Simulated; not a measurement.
# Magnetic state of CoTe2 (Mattagamite) from several starts

Wanted: the moments of CoTe2 (Mattagamite) and the energy of each order that was tried.

Main program and level: unnamed code; PBE with U = 3.5 eV on Co d; plane-wave spin-polarised DFT, collinear, PAW, self-consistent single point; PAW set soft_1.

The database entry behind the starting cell is an old determination (1938), so it need not match the best structure at ambient conditions.

### 1. The structure

Symmetry: Pnnm, No. 58, orthorhombic system. Conventional cell: a = 5.301 Å, b = 6.298 Å, c = 3.882 Å, α = 90.00°, β = 90.00°, γ = 90.00°. Nearest to Co lie 6 Te at 2.55 to 2.60 Å. Nearest to Te lie 3 Co at 2.55 to 2.60 Å and 1 Te at 2.92 Å. Farther neighbours and most contacts between anions are not listed.

Coordinates:

```cif
data_structure
_symmetry_space_group_name_H-M 'Pnnm'
_symmetry_Int_Tables_number 58
_cell_length_a 5.3010
_cell_length_b 6.2980
_cell_length_c 3.8820
_cell_angle_alpha 90.000
_cell_angle_beta 90.000
_cell_angle_gamma 90.000
_cell_volume 129.60
loop_
_atom_site_label
_atom_site_type_symbol
_atom_site_symmetry_multiplicity
_atom_site_Wyckoff_symbol
_atom_site_fract_x
_atom_site_fract_y
_atom_site_fract_z
_atom_site_occupancy
Co1 Co 2 a 0.00000 0.00000 0.00000 1
Te1 Te 4 g 0.22000 0.36000 0.00000 1
```

### 2. Start 1: ferro ++

The first start has every moment pointing the same way.

input.yaml reads:

```yaml
crystal:
  lattice:
    - [5.301, 0.0, 0.0]
    - [0.0, 6.298, 0.0]
    - [0.0, 0.0, 3.882]
  atoms:
    - { symbol: Co, position: [0.0, 0.0, 0.0], spin: 3.0 }
    - { symbol: Co, position: [0.5, 0.5, 0.5], spin: 3.0 }
    - { symbol: Te, position: [0.22, 0.36, 0.0] }
    - { symbol: Te, position: [0.28, 0.86, 0.5] }
    - { symbol: Te, position: [0.78, 0.64, 0.0] }
    - { symbol: Te, position: [0.72, 0.14, 0.5] }
magnetization:
  spin_polarized: true
kpoints:
  mp_grid: { grid: [6, 6, 6] }
hamiltonian:
  xc: pbe
  hubbard:
    sites: [{ species: Co, l: d, u_eff: 3.5 }]
    projectors: ortho-atomic
  pseudopotentials: { kind: paw, paw: { folder: soft_1 } }
scf:
  occupations: { method: fermi_dirac, width: 0.05 }
checkpoint:
  write: ground.run
  compress: false
  write_wavefunctions: false
  write_every: 100000
```

Run with:

```
$ dft run input.yaml --threads 4 --pin off --max-ram 15360MiB --backend cpu --events-out ev --progress --plain --runs-dir out
```

Numbers of over 12 decimals in the logs are rounded to 6 here.

Output:

```text
Engine: dft, aarch64-unknown-linux-gnu
Pseudopotentials: kind: paw
Pseudopotential: Co, paw, valence charge 17, recommended cutoff 420 eV (normal), soft_1/Co.paw
Pseudopotential: Te, paw, valence charge 16, recommended cutoff 420 eV (normal), soft_1/Te.paw
Functional definition: PBE
  parameter kappa = 0.804
  parameter beta = 0.066725
  exchange = pbe_x(kappa = kappa, mu = beta*pi^2/3)
  correlation = pbe_c(beta = beta)
Crystal: 6 atoms, lattice volume = 129.603 Å³
Basis set: ecut = 420 eV, 2557 PW (Γ)
Bands: 63, of which v1, the nominal top of the filled ones, is band 49 counted from 1 (48 counted from 0)
Symmetry: 8 space group operations
Space group: Pnnm (ITA 58), of the structure as read, at distance tolerance 5.1e-5 Å
Magnetic group: BNS 58.393 (UNI 491), of the structure as read, at distance tolerance 5.1e-5 Å
k-points: 64 of 216
Non-local potential: Co, projectors of the file, l = 0: 3, l = 1: 2, l = 2: 3, l = 3: 1
Non-local potential: Te, projectors of the file, l = 0: 2, l = 1: 2, l = 2: 2, l = 3: 1
PAW form: soft (Blöchl's): semilocal exchange-correlation on the pseudo side does not see the compensation charge
PAW one-centre angular grid: Co, 590 points (default); XC on 64 Gauss nodes
PAW one-centre angular grid: Te, 590 points (default); XC on 64 Gauss nodes
Initial density: superposition of atomic densities (chi_scale 0.1, normalization cell)
Starting moments: Σ|m| = 6 μB on 2 of 6 sites
Initial wavefunctions: pseudopotential atomic-orbital guess
Functional: x = pbe(κ = 0.804, μ = 0.219515), c = pbe(β = 0.066725)
SCF iter   1: F=—  HF=-38170.475252 eV  |F-HF|=—  |Δ(HF+E_count)|=         —  Δρ=1.96e-1 (↑2.46e-2 ↓1.96e-1)  dr2=4.65e1  dr2_m=1.31e1  M=1.507 μB ∫|m|=2.113 μB  β_m=0.30  ethr=3.10e-3  ⟨swp⟩=8.2  Hψ=35468  notcnv=0  defer=96
preconditioner: auto → Kerker (q_TF=auto, 2.604 Å⁻¹)  [metal: Δε(μ)=0.024 eV  Ē_g=10.229 eV  σ=0.050 eV  W_gap=0.12  n_scr=42 (ndim 8)  ℏωp=21.1 eV  f_vac=0.000  D(μ)=3.11/eV (n_scr^D=20)]
spin=Collinear: Kerker preconditioning applied to the charge; magnetization (m = ρ↑ − ρ↓) channel mixes plain (no charge-response kernel on spin).
SCF iter   2: F=—  HF=-38169.023425 eV  |F-HF|=—  |Δ(HF+E_count)|=    1.45e0  Δρ=6.36e-2 (↑6.36e-2 ↓2.73e-2)  dr2=2.58e0  dr2_m=1.80e0  M=2.314 μB ∫|m|=3.646 μB  β_m=0.30  ethr=3.10e-3  ⟨swp⟩=3.5  Hψ=17770  notcnv=0  defer=806
SCF iter   3: F=—  HF=-38169.033540 eV  |F-HF|=—  |Δ(HF+E_count)|=   1.01e-2  Δρ=5.72e-2 (↑2.83e-2 ↓5.72e-2)  dr2=3.94e0  dr2_m=1.96e0  M=2.055 μB ∫|m|=3.024 μB  β_m=0.30  ethr=2.64e-3  ⟨swp⟩=2.4  Hψ=14509  notcnv=0  defer=790
SCF iter   4: F=—  HF=-38169.256113 eV  |F-HF|=—  |Δ(HF+E_count)|=   2.23e-1  Δρ=5.05e-2 (↑5.05e-2 ↓3.33e-2)  dr2=8.47e0  dr2_m=1.47e-1  M=2.409 μB ∫|m|=3.987 μB  β_m=1.00  ethr=2.64e-3  ⟨swp⟩=3.2  Hψ=12526  notcnv=0  defer=772
SCF iter   5: F=—  HF=-38168.961503 eV  |F-HF|=—  |Δ(HF+E_count)|=   2.95e-1  Δρ=1.67e-2 (↑1.67e-2 ↓9.93e-3)  dr2=1.00e-1  dr2_m=1.97e-1  M=2.015 μB ∫|m|=3.519 μB  β_m=0.30  ethr=2.64e-3  ⟨swp⟩=2.3  Hψ=10470  notcnv=0  defer=772
SCF iter   6: F=—  HF=-38169.170059 eV  |F-HF|=—  |Δ(HF+E_count)|=   2.09e-1  Δρ=1.33e-2 (↑1.33e-2 ↓7.58e-3)  dr2=7.32e-2  dr2_m=1.26e-1  M=2.007 μB ∫|m|=3.473 μB  β_m=0.30  ethr=1.02e-4  ⟨swp⟩=2.3  Hψ=13637  notcnv=0  defer=748
Mixer restart at iter 6: flushing history
spin-set hold released at iteration 6 (site moments contracting): the magnetisation degrees of freedom join the quasi-Newton model from the next iteration; the mixer history was flushed
SCF iter   7: F=—  HF=-38169.289763 eV  |F-HF|=—  |Δ(HF+E_count)|=   1.20e-1  Δρ=1.15e-2 (↑7.75e-3 ↓1.15e-2)  dr2=1.27e-2  dr2_m=1.08e-1  M=2.004 μB ∫|m|=3.363 μB  β_m=0.65  ethr=7.47e-5  ⟨swp⟩=1.9  Hψ=8612  notcnv=0  defer=748
SCF iter   8: F=—  HF=-38169.477333 eV  |F-HF|=—  |Δ(HF+E_count)|=   1.88e-1  Δρ=1.08e-2 (↑1.08e-2 ↓2.64e-3)  dr2=1.38e-1  dr2_m=3.14e-2  M=2.001 μB ∫|m|=3.288 μB  β_m=0.77  ethr=1.30e-5  ⟨swp⟩=2.8  Hψ=16116  notcnv=0  defer=756
SCF iter   9: F=—  HF=-38169.514982 eV  |F-HF|=—  |Δ(HF+E_count)|=   3.76e-2  Δρ=3.02e-3 (↑3.02e-3 ↓2.12e-3)  dr2=2.61e-2  dr2_m=4.07e-4  M=2.001 μB ∫|m|=3.167 μB  β_m=0.73  ethr=1.30e-5  ⟨swp⟩=2.5  Hψ=16035  notcnv=0  defer=781
[...]
SCF 1 converged in 17 iterations: F = -38169.514434 eV  dr2 = 5.78e-9
  greatest PAW one-centre occupation: 1.002 electrons in one spin orbital (limit 2), on the Co atom at site 1 (counted from 0), in its partial waves of l = 1
Symmetry: 1 space group operations
k-points: 112 of 216 (time reversal used)
[...]
preconditioner: auto → Kerker (q_TF=auto, 2.604 Å⁻¹)  [metal: Δε(μ)=0.013 eV  Ē_g=10.233 eV  σ=0.050 eV  W_gap=0.06  n_scr=42 (ndim 8)  ℏωp=21.1 eV  f_vac=0.000  D(μ)=3.14/eV (n_scr^D=20)]
spin=Collinear: Kerker preconditioning applied to the charge; magnetization (m = ρ↑ − ρ↓) channel mixes plain (no charge-response kernel on spin).
[...]
SCF iter  18: F=—  HF=-38169.244822 eV  |F-HF|=—  |Δ(HF+E_count)|=    5.87e0  Δρ=1.13e-2 (↑6.24e-3 ↓1.13e-2)  dr2=2.77e-1  dr2_m=1.46e-2  M=-0.245 μB ∫|m|=2.783 μB  β_m=0.97  ethr=5.10e-5  ⟨swp⟩=5.0  Hψ=34544  notcnv=0  defer=1419
SCF iter  19: F=—  HF=-38169.635526 eV  |F-HF|=—  |Δ(HF+E_count)|=   3.91e-1  Δρ=3.33e-2 (↑3.33e-2 ↓3.02e-2)  dr2=3.97e0  dr2_m=1.89e-2  M=-0.140 μB ∫|m|=2.974 μB  β_m=0.41  ethr=5.10e-5  ⟨swp⟩=4.5  Hψ=35086  notcnv=0  defer=1174  recentre
SCF iter  20: F=—  HF=-38169.229425 eV  |F-HF|=—  |Δ(HF+E_count)|=   4.06e-1  Δρ=6.52e-3 (↑2.94e-3 ↓6.52e-3)  dr2=7.64e-2  dr2_m=7.19e-3  M=-0.219 μB ∫|m|=2.831 μB  β_m=0.51  ethr=5.10e-5  ⟨swp⟩=4.1  Hψ=32202  notcnv=0  defer=1164
SCF iter  21: F=—  HF=-38169.234193 eV  |F-HF|=—  |Δ(HF+E_count)|=   4.77e-3  Δρ=5.76e-3 (↑5.76e-3 ↓3.78e-3)  dr2=9.56e-2  dr2_m=2.31e-3  M=-0.162 μB ∫|m|=2.879 μB  β_m=0.44  ethr=5.10e-5  ⟨swp⟩=2.0  Hψ=24674  notcnv=0  defer=1161
SCF iter  22: F=—  HF=-38169.227984 eV  |F-HF|=—  |Δ(HF+E_count)|=   6.21e-3  Δρ=1.42e-3 (↑7.64e-4 ↓1.42e-3)  dr2=9.62e-4  dr2_m=1.33e-3  M=-0.153 μB ∫|m|=2.920 μB  β_m=0.72  ethr=5.10e-5  ⟨swp⟩=2.0  Hψ=17506  notcnv=0  defer=1161
SCF iter  23: F=—  HF=-38169.229719 eV  |F-HF|=—  |Δ(HF+E_count)|=         —  Δρ=9.39e-4 (↑7.43e-4 ↓9.39e-4)  dr2=3.99e-4  dr2_m=7.15e-4  M=-0.114 μB ∫|m|=2.947 μB  ethr=9.81e-7  ⟨swp⟩=2.0  Hψ=23550  notcnv=0  defer=1161
Mixer restart at iter 23: flushing history
SCF iter  24: F=—  HF=-38169.514433 eV  |F-HF|=—  |Δ(HF+E_count)|=         —  Δρ=2.96e-6 (↑1.54e-6 ↓2.96e-6)  dr2=1.99e-8  dr2_m=1.69e-9  M=2.001 μB ∫|m|=3.226 μB  β_m=0.72  ethr=1.71e-9  ⟨swp⟩=4.9  Hψ=42360  notcnv=0  defer=1077
SCF iter  25: F=—  HF=-38169.514433 eV  |F-HF|=—  |Δ(HF+E_count)|=   1.59e-8  Δρ=2.94e-6 (↑2.81e-6 ↓2.94e-6)  dr2=2.72e-8  dr2_m=9.32e-10  M=2.001 μB ∫|m|=3.226 μB  β_m=0.72  ethr=2.04e-11  ⟨swp⟩=2.0  Hψ=26901  notcnv=0  defer=1077
SCF iter  26: F=-38169.514433 eV  HF=-38169.514433 eV  |F-HF|=7.54e-8  |Δ(HF+E_count)|=   1.27e-8  Δρ=4.93e-6 (↑4.17e-6 ↓4.93e-6)  dr2=8.24e-8  dr2_m=8.34e-10  M=2.001 μB ∫|m|=3.226 μB  ethr=2.04e-11  ⟨swp⟩=1.0  Hψ=38496  notcnv=0
SCF 2 converged in 26 iterations: F = -38169.514433 eV  dr2 = 8.24e-8
an SCF from ferromagnetic starting moments (3.00, 3.00, 0.00, 0.00, 0.00, 0.00 Bohr magnetons, atom by atom) closed no lower than the state that the run had reached (+0.00 meV in free energy), which stands; the SCF set out from the atoms and, under a Hubbard term, can stand on another filling of the shells than the run's state, so that by this SCF it is not known whether that order lies lower
SCF converged after 17 iterations
Magnetization: 2.0007 μB (50.0004 up, 47.9996 down)
Absolute magnetization: 3.2182 μB (∫|ρ↑−ρ↓|, with the PAW one-centre terms)
Spin contamination: 0.4394 ħ² per cell (⟨S²⟩ above its minimum at these occupations)
Per-site moments (μB) at R_I (Å): [(1.265260, 1.051724), (1.265260, 1.051724), (-0.065926, 1.051724), (-0.065926, 1.051724), (-0.065926, 1.051724), (-0.065926, 1.051724)]
Free energy (F): -38169.514434 eV
Harris-Foulkes:  -38169.514434 eV  (|F-HF|=4.37e-11)
Internal energy: -38169.496101 eV  (E = F + TS)
E sigma→0 (E₀):  -38169.505267 eV
Entropy (-TS):   -0.018332 eV (-3.055 meV/atom)
Fermi energy:    13.388442 eV
--- Per-component energies (eV) ---
  E_band       = -1460.224027
  E_kinetic    = 1284.113793
  E_local      = -12742.407615  (includes V_loc(G=0)·N_el)
  E_nonlocal   = 1149.386729
  E_hartree    = 6119.530984
  E_xc         = -675.963994
  E_vxc        = -647.541790  (∫ρ·V_xc dr)
  E_hubbard    = 3.249042  (on-site DFT+U / exact-exchange correction)
  E_vhub       = -21.561916  (the Hubbard potential's part of the band-sum identity)
  E_paw        = -21844.367615  (= ΣΔE_a)
  E_vpaw       = -2721.271992  (= ΣTr[D̂ρ^β])
  E_aug_tail   = 0.000324  (compensation charges beyond the density's cutoff)
  E_ewald      = -11463.037749
  E_smearing   = -0.018332  (= −TS)
  E_closure    = 0.000000  (closes the sum)
  Σ components = -38169.514434   (vs F -38169.514434, Δ=0.00e0)
Occupation matrices written to <dir>
```

Run time: 2.9 min. Hardware: 4 threads of Arm Neoverse V1, shared host; peak memory 2.1 GiB; 11 min of CPU time.

In the SCF lines HF is the Harris–Foulkes energy and dr2 the Hartree energy of the density residual, in eV; the loop may stop once dr2 is under the threshold and the program's other checks hold. Hψ counts applications of the Hamiltonian.

Site moment by atom:

```tsv
atom	site moment (μB)
Co1	1.27
Co2	1.27
Te3	-0.07
Te4	-0.07
Te5	-0.07
Te6	-0.07
```

The run ends ferromagnetic, with moments up to 1.27 μB.

### 3. Order 2, typed as antiferro +−

Now an order with opposed moments, at the same cutoff and smearing.

To compare like with like, the orbital state of the lowest run so far is carried over.

input.yaml reads:

```yaml
crystal:
  lattice:
    - [5.301, 0.0, 0.0]
    - [0.0, 6.298, 0.0]
    - [0.0, 0.0, 3.882]
  atoms:
    - { symbol: Co, position: [0.0, 0.0, 0.0], spin: 3.0 }
    - { symbol: Co, position: [0.5, 0.5, 0.5], spin: -3.0 }
    - { symbol: Te, position: [0.22, 0.36, 0.0] }
    - { symbol: Te, position: [0.28, 0.86, 0.5] }
    - { symbol: Te, position: [0.78, 0.64, 0.0] }
    - { symbol: Te, position: [0.72, 0.14, 0.5] }
magnetization:
  spin_polarized: true
kpoints:
  mp_grid: { grid: [6, 6, 6] }
hamiltonian:
  xc: pbe
  hubbard:
    occupation_matrices:
      a0_more:
        matrix:
          - [0.9361, 0.0, 0.0, -0.0248, 0.0358]
          - [0.0, 0.9072, 0.0256, 0.0, 0.0]
          - [0.0, 0.0256, 0.9383, 0.0, 0.0]
          - [-0.0248, 0.0, 0.0, 0.937, 0.0243]
          - [0.0358, 0.0, 0.0, 0.0243, 0.9215]
      a0_less:
        matrix:
          - [0.8175, 0.0, 0.0, -0.1469, 0.2209]
          - [0.0, 0.4105, 0.2723, 0.0, 0.0]
          - [0.0, 0.2723, 0.7753, 0.0, 0.0]
          - [-0.1469, 0.0, 0.0, 0.7648, 0.2157]
          - [0.2209, 0.0, 0.0, 0.2157, 0.6089]
      a1_more:
        matrix:
          - [0.9361, 0.0, 0.0, -0.0248, -0.0358]
          - [0.0, 0.9072, -0.0256, 0.0, 0.0]
          - [0.0, -0.0256, 0.9383, 0.0, 0.0]
          - [-0.0248, 0.0, 0.0, 0.937, -0.0243]
          - [-0.0358, 0.0, 0.0, -0.0243, 0.9215]
      a1_less:
        matrix:
          - [0.8175, 0.0, 0.0, -0.1469, -0.2209]
          - [0.0, 0.4105, -0.2723, 0.0, 0.0]
          - [0.0, -0.2723, 0.7753, 0.0, 0.0]
          - [-0.1469, 0.0, 0.0, 0.7648, -0.2157]
          - [-0.2209, 0.0, 0.0, -0.2157, 0.6089]
    sites:
      - { site: 0, l: d, u_eff: 3.5, starting_ns: [{ spin: up, occupation_matrix: a0_more }, { spin: down, occupation_matrix: a0_less }] }
      - { site: 1, l: d, u_eff: 3.5, starting_ns: [{ spin: up, occupation_matrix: a1_less }, { spin: down, occupation_matrix: a1_more }] }
    projectors: ortho-atomic
  pseudopotentials: { kind: paw, paw: { folder: soft_1 } }
scf:
  occupations: { method: fermi_dirac, width: 0.05 }
  lower_state_search: "off"
checkpoint:
  write: ground.run
  compress: false
  write_wavefunctions: false
  write_every: 100000
output:
  write_density: true
  write_potential: true
  elf: true
  volumetric_format: npy
```

Output:

```text
[...]
Crystal: 6 atoms, lattice volume = 129.603 Å³
Basis set: ecut = 420 eV, 2557 PW (Γ)
Bands: 63, of which v1, the nominal top of the filled ones, is band 49 counted from 1 (48 counted from 0)
Symmetry: 4 space group operations
[...]
k-points: 80 of 216
[...]
Starting moments: Σ|m| = 6 μB on 2 of 6 sites
Starting magnetic order: altermagnet, d-wave, planar spin-momentum locking; spin-degenerate planes through Γ normal to [0 1 0], [1 0 0] of the run's lattice
[...]
SCF iter   1: F=—  HF=-38173.140035 eV  |F-HF|=—  |Δ(HF+E_count)|=         —  Δρ=1.46e-1 (↑1.46e-1 ↓1.46e-1)  dr2=4.95e1  dr2_m=1.43e1  M=0.000 μB ∫|m|=1.989 μB  β_m=0.30  ethr=3.10e-3  ⟨swp⟩=7.2  Hψ=42249  notcnv=0  defer=419
[...]
SCF iter  20: F=-38169.231930 eV  HF=-38169.231930 eV  |F-HF|=2.50e-9  |Δ(HF+E_count)|=   1.02e-8  Δρ=9.50e-7 (↑8.49e-7 ↓9.50e-7)  dr2=2.71e-9  dr2_m=2.34e-10  M=-0.000 μB ∫|m|=2.984 μB  ethr=1.02e-10  ⟨swp⟩=2.1  Hψ=18646  notcnv=0
SCF 1 converged in 20 iterations: F = -38169.231930 eV  dr2 = 2.71e-9
[...]
SCF converged after 20 iterations
Magnetization: -0.0000 μB (49.0000 up, 49.0000 down)
Absolute magnetization: 2.9828 μB (∫|ρ↑−ρ↓|, with the PAW one-centre terms)
[...]
Per-site moments (μB) at R_I (Å): [(1.220728, 1.051724), (-1.220739, 1.051724), (0.017193, 1.051724), (-0.017192, 1.051724), (0.017193, 1.051724), (-0.017192, 1.051724)]
Free energy (F): -38169.231930 eV
[...]
Internal energy: -38169.209395 eV  (E = F + TS)
E sigma→0 (E₀):  -38169.220662 eV
Entropy (-TS):   -0.022535 eV (-3.756 meV/atom)
Fermi energy:    13.378658 eV
[...]
--- Specified on-site occupations, and those of the state reported ---
  electrons in the specified blocks: 16.0342 specified, 16.0463 found
  site 0 (l=d) ↓: largest change of an orbital's occupation 0.0607; electrons 3.3770 specified, 3.4023 found; spectral distance 0.0601
  site 1 (l=d) ↑: largest change of an orbital's occupation 0.0607; electrons 3.3770 specified, 3.4023 found; spectral distance 0.0601
[...]
--- Band table (eV; the first three rows and the last of 160) ---
  k-point 0 ↑: bands = [... 45 lower, 11.8008, 11.8913, 13.1212, 13.2025, 14.6697, 14.8748, 15.8330, 16.0869, ... 10 higher]
  k-point 1 ↑: bands = [... 45 lower, 11.6160, 11.7145, 12.3584, 13.2962, 13.5535, 14.5344, 15.5936, 15.6704, ... 10 higher]
  k-point 2 ↑: bands = [... 45 lower, 11.1668, 11.5371, 11.6452, 12.7328, 13.1587, 13.8080, 14.7325, 15.0920, ... 10 higher]
  k-point 79 ↓: bands = [... 45 lower, 11.4698, 11.5263, 11.7761, 13.6451, 13.7865, 13.8930, 14.0154, 15.2904, ... 10 higher]
Occupation matrices written to <dir>
```

It took 43 s on 4 threads; peak memory 1.3 GiB.

Site moment by atom:

```tsv
atom	site moment (μB)
Co1	1.22
Co2	-1.22
Te3	0.02
Te4	-0.02
Te5	0.02
Te6	-0.02
```

The run ends antiferromagnetic, with moments up to 1.22 μB, 47.1 meV an atom above the first run in free energy.

Spin density in the ab plane at fractional z = 0.000, with atoms of Co and Te within 0.2 Å of it.

Ten even steps from '0' (0.0 e/Å³) to '9' (3.3 e/Å³), each cell a mean:
```
510000000000003
000000000000000
000000000000000
000000000000000
000000000000000
000000000000000
000000000000000
000000000000000
000000000000000
000000000000000
000000000000000
000000000000000
000000000000000
000000000000000
000000000000000
210000000000001
920000000000005
```
Columns run along a (5.3 Å), rows up along b (6.3 Å). Atoms in or near the plane, at fractional coordinates: Co at (0.00, 0.00), Te at (0.22, 0.36), Te at (0.78, 0.64).

Valence density in the ab plane at fractional z = 0.000, with atoms of Co and Te within 0.2 Å of it. It is the smooth field of the valence electrons, not physical close to the nuclei.

Values in e/Å³, 17 rows by 15 columns, each cell a mean:
```
24  8  1  0  0  0  0  0  0  0  0  0  0  3 14
 3  2  0  0  0  0  0  0  0  0  0  0  0  1  2
 0  0  0  0  0  0  0  0  0  0  0  0  0  0  0
 0  0  0  0  0  0  0  0  0  0  1  1  1  1  0
 0  0  0  0  0  0  0  0  0  1  2  6  6  2  1
 0  0  0  0  0  0  0  0  0  1  5 14 14  5  1
 0  0  0  0  0  0  0  0  0  1  5 12 12  4  1
 0  0  0  0  0  0  0  0  0  0  1  4  3  1  1
 0  1  1  1  1  1  0  0  0  0  0  1  1  0  0
 0  1  5  9  6  1  0  0  0  0  0  0  0  0  0
 0  2  9 17 11  2  1  0  0  0  0  0  0  0  0
 0  1  6 11  7  2  0  0  0  0  0  0  0  0  0
 0  1  2  3  2  1  0  0  0  0  0  0  0  0  0
 0  0  1  1  0  0  0  0  0  0  0  0  0  0  0
 1  1  0  0  0  0  0  0  0  0  0  0  0  0  1
10  4  1  0  0  0  0  0  0  0  0  0  0  2  7
40 12  2  0  0  0  0  0  0  0  0  0  1  4 24
```
Columns run along a (5.3 Å), rows up along b (6.3 Å). Atoms in or near the plane, at fractional coordinates: Co at (0.00, 0.00), Te at (0.22, 0.36), Te at (0.78, 0.64).

ELF in the ab plane at fractional z = 0.000, with atoms of Co and Te within 0.2 Å of it. It is the smooth field of the valence electrons, not physical close to the nuclei.

Ten even steps from '_' (0.03) to '@' (0.73), each cell a mean:
```
%%++--::::..________..::::--**
==--::::::..______..--==--::::
::::::::....____..--**####++--
==::....________--****++**####
**::__________::++**==::::==**
**--..________::++++::____::++
**==------....::++++::____::++
%%##******++--::==**++----==##
%%**++==++**++::::++********%%
##++::__..++**==..::==++++++**
**==______--**==..____....::++
**==..__..==**==..________..==
####++====**++--__________..==
==**######**--..____......::::
::::==****--..______..::::::--
++--::::::..________..::::--++
@@**--::::..________..::::==%%
```
Columns run along a (5.3 Å), rows up along b (6.3 Å). Atoms in or near the plane, at fractional coordinates: Co at (0.00, 0.00), Te at (0.22, 0.36), Te at (0.78, 0.64).

(Part 1 of 2 ends here.)

[Logs and program files are shortened in this print: banners, set-up blocks, solver, clock and traceback lines can be left out without a mark of their own.]

[Logs are printed without paths, hosts, clocks, repeated set-up lines and the standing remarks that a program may print on its own settings, such as how far it seeks lower states.]

[Hosts, paths, dates, database ids (printed as entryN), source tags and the programs' standing remarks are cut or masked in the printed files.]

[Where a cell is said to come from a database of computed structures, the database is the Materials Project.]
